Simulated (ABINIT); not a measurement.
Two runs on BN (Qingsongite).

```
B N
1.0
     0.00000    1.80750    1.80750
     1.80750    0.00000    1.80750
     1.80750    1.80750    0.00000
B N
1 1
Direct
  0.00000 0.00000 0.00000
  0.25000 0.25000 0.25000
```

The cell and positions come from the Crystallography Open Database and are kept as given unless a step says otherwise.

The first (ABINIT, G0W0 on PBE, norm-conserving files, 6×6×6 mesh, 91 bands, screening to 261.2 eV, Godby-Needs plasmon pole) moved the gap on the mesh from 4.53 eV to 6.04 eV.

**Question.** What gap does the second give (ABINIT, evGW0 on PBE, norm-conserving files, 6×6×6 mesh, 91 bands, screening to 261.2 eV, Godby-Needs plasmon pole, carried to self-consistency)?

6.25 eV, that is +0.22 eV from the first. Updating the levels in G widens the gap a little.

The 6×6×6 mesh is coarse for this cell, which bears on the long-range parts of exchange and screening.

Wall times in the study that this comes from, which may hold more runs than are used here (ABINIT, PBE, BN, 2 atoms, cutoff 36 Ha), all on 4 MPI ranks of Intel Xeon 6975P-C (Granite Rapids), shared host:

| run | k-mesh | bands | screening cutoff | frequencies | runs | wall time |
| --- | --- | --- | --- | --- | --- | --- |
| SCF | 10×10×10 | – | – | – | 1 | 3.2 s |
| states at fixed density | 6×6×6 | 99 | – | – | 1 | 3.1 s |
| screening | 6×6×6 | 91 | 9.6 Ha | plasmon pole | 1 | 8.8 s |
| G0W0 self-energy | 6×6×6 | 91 | 9.6 Ha | plasmon pole | 1 | 3.6 s |
| evGW0 self-energy, one cycle | 6×6×6 | 91 | 9.6 Ha | plasmon pole | 3 | 97 to 98 s each |

Each time is that of one step. Some steps read the files of earlier runs, which need not all be listed here.

[Paths, hosts, dates, memory and timing lines, banners, echoed tables and standing remarks are left out of the program output.]

[Logs are printed without paths, hosts, clocks, repeated set-up lines and the standing remarks that a program may print on its own settings, such as how far it seeks lower states.]

[Runs of the session that timed out or met a known fault of the program may be left out.]

[Hosts, paths, dates, database ids (printed as entryN), source tags and the programs' standing remarks are cut or masked in the printed files.]

[G0W0 gaps are taken among the corrected bands and points alone; a level outside them can change the order at an edge.]

[Where the unnamed code stands beside ABINIT at settings called matched, ABINIT's density can come from a denser mesh and the files from another edition; pairs whose starting gaps differed by over 0.03 eV were left out, so agreement reads better than it is.]
